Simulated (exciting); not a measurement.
Consider ZrO2 (Cubic zirconia), space group Fm-3m.

```xyz
3
Lattice="0.0000 2.5350 2.5350 2.5350 0.0000 2.5350 2.5350 2.5350 0.0000" Properties=species:S:1:pos:R:3 pbc="T T T"
Zr    0.0000    0.0000    0.0000
O     3.8025    3.8025    3.8025
O     1.2675    1.2675    1.2675
```

Absorber: atom 1, with 8 O at 2.20 Å (cubic, site symmetry m-3m). Method: exciting, all-electron LAPW+lo, PBE, exchange and screened direct term (singlet BSE), 4×4×4 shifted k points, 19 conduction bands, |G+q| up to 3 bohr⁻¹ (2 in the exchange term), full RPA screening with nempty = 39, Lorentzian half width 0.79 eV.

The database entry behind the starting cell differs from later determinations by our own check (about 0.5 % short), so it need not match the best structure at ambient conditions.

**Question.** What does the Zr L₃ spectrum look like, and is there a bound core exciton?

Bound core exciton? Yes on this mesh: the first bright state (over 5 % of the brightest) lies at -3.41 eV from the Kohn–Sham onset and at -3.54 eV from the lowest bare transition of its own mesh. Maxima (height): -3.4 eV (0.79), -1.1 eV (1.00) and 15.7 eV (0.10).

Energy from the Kohn–Sham onset, core level to the lowest empty state found on the meshes used; Im ε in relative units:

```
E (eV)  Im ε
  -9.0  0.02
  -8.5  0.03
  -8.0  0.03
  -7.5  0.04
  -7.0  0.05
  -6.5  0.06
  -6.0  0.08
  -5.5  0.12
  -5.0  0.17
  -4.5  0.28
  -4.0  0.50
  -3.5  0.77
  -3.0  0.69
  -2.5  0.53
  -2.0  0.58
  -1.5  0.85
  -1.0  0.98
  -0.5  0.68
   0.0  0.46
   0.5  0.36
   1.0  0.24
   1.5  0.16
   2.0  0.12
   2.5  0.11
   3.0  0.10
   3.5  0.09
   4.0  0.08
   4.5  0.06
   5.0  0.05
   5.5  0.05
   6.0  0.05
   6.5  0.05
   7.0  0.05
   7.5  0.05
   8.0  0.05
   8.5  0.05
   9.0  0.05
   9.5  0.05
  10.0  0.04
  10.5  0.04
  11.0  0.04
  11.5  0.04
  12.0  0.04
  12.5  0.04
  13.0  0.05
  13.5  0.06
  14.0  0.07
  14.5  0.08
  15.0  0.09
  15.5  0.09
  16.0  0.09
  16.5  0.08
  17.0  0.07
  17.5  0.06
  18.0  0.05
  18.5  0.05
  19.0  0.05
  19.5  0.05
  20.0  0.05
  20.5  0.05
  21.0  0.05
  21.5  0.05
  22.0  0.06
  22.5  0.06
  23.0  0.06
  23.5  0.06
  24.0  0.06
```

With 64 k points the binding energies are rough, and fine structure above the first lines is partly noise of the mesh. Exchange and the short-range direct term aren't converged in the kernel cutoff. The zero comes from the unshifted 5×5×5 ground-state mesh; it is exact only where the band minimum lies on that mesh. The conduction states carry no spin here, so the exchange coupling to the spinor core hole is only partly held. This core level is treated alone, with no coupling to its spin–orbit partner. The Kohn–Sham onset, 2171 eV, is no photon energy (tabulated edge of the element: 2223 eV): the scale needs a rigid shift. No quasiparticle correction widens the gap or stretches the bands. Vibrations and energy-dependent lifetimes are left out. The structure is a published determination, not relaxed.

Wall times in the study that this comes from, which may hold more runs than are used here (exciting, PBE, LAPW, ZrO2, 3 atoms), on shared hosts:

| run | k-mesh | empty bands | hardware | runs | wall time |
| --- | --- | --- | --- | --- | --- |
| SCF | 5×5×5 | – | 4 MPI ranks of Arm Neoverse V1 | 2 | 20 to 24 s each |
| core-level BSE | 4×4×4 | 19 | 4 MPI ranks of Arm Neoverse V1 | 1 | 5.7 min |
| independent-particle core spectrum, from stored matrix elements | 4×4×4 | 19 | 4 threads of Arm Neoverse V1 | 1 | 1.5 s |
| core-level BSE without the direct term, from stored matrix elements | 4×4×4 | 19 | 4 threads of Arm Neoverse V1 | 1 | 57 s |
| core-level BSE, from stored matrix elements (altered settings) | 4×4×4 | 19 | 4 MPI ranks of Arm Neoverse V1 | 1 | 3.1 min |
| SCF (altered settings) | 5×5×5 | – | 4 MPI ranks of Arm Neoverse V1 | 1 | 24 s |
| core-level BSE (altered settings) | 2×2×2 | 19 | 4 MPI ranks of Arm Neoverse V1 | 1 | 38 s |

Each time is that of one step. Some steps read the files of earlier runs, which need not all be listed here.

[Banner, clock and machine lines of the logs are left out without a mark of their own.]

[Logs are printed without paths, hosts, clocks, repeated set-up lines and the standing remarks that a program may print on its own settings, such as how far it seeks lower states.]

[Hosts, paths, dates, database ids (printed as entryN), source tags and the programs' standing remarks are cut or masked in the printed files.]
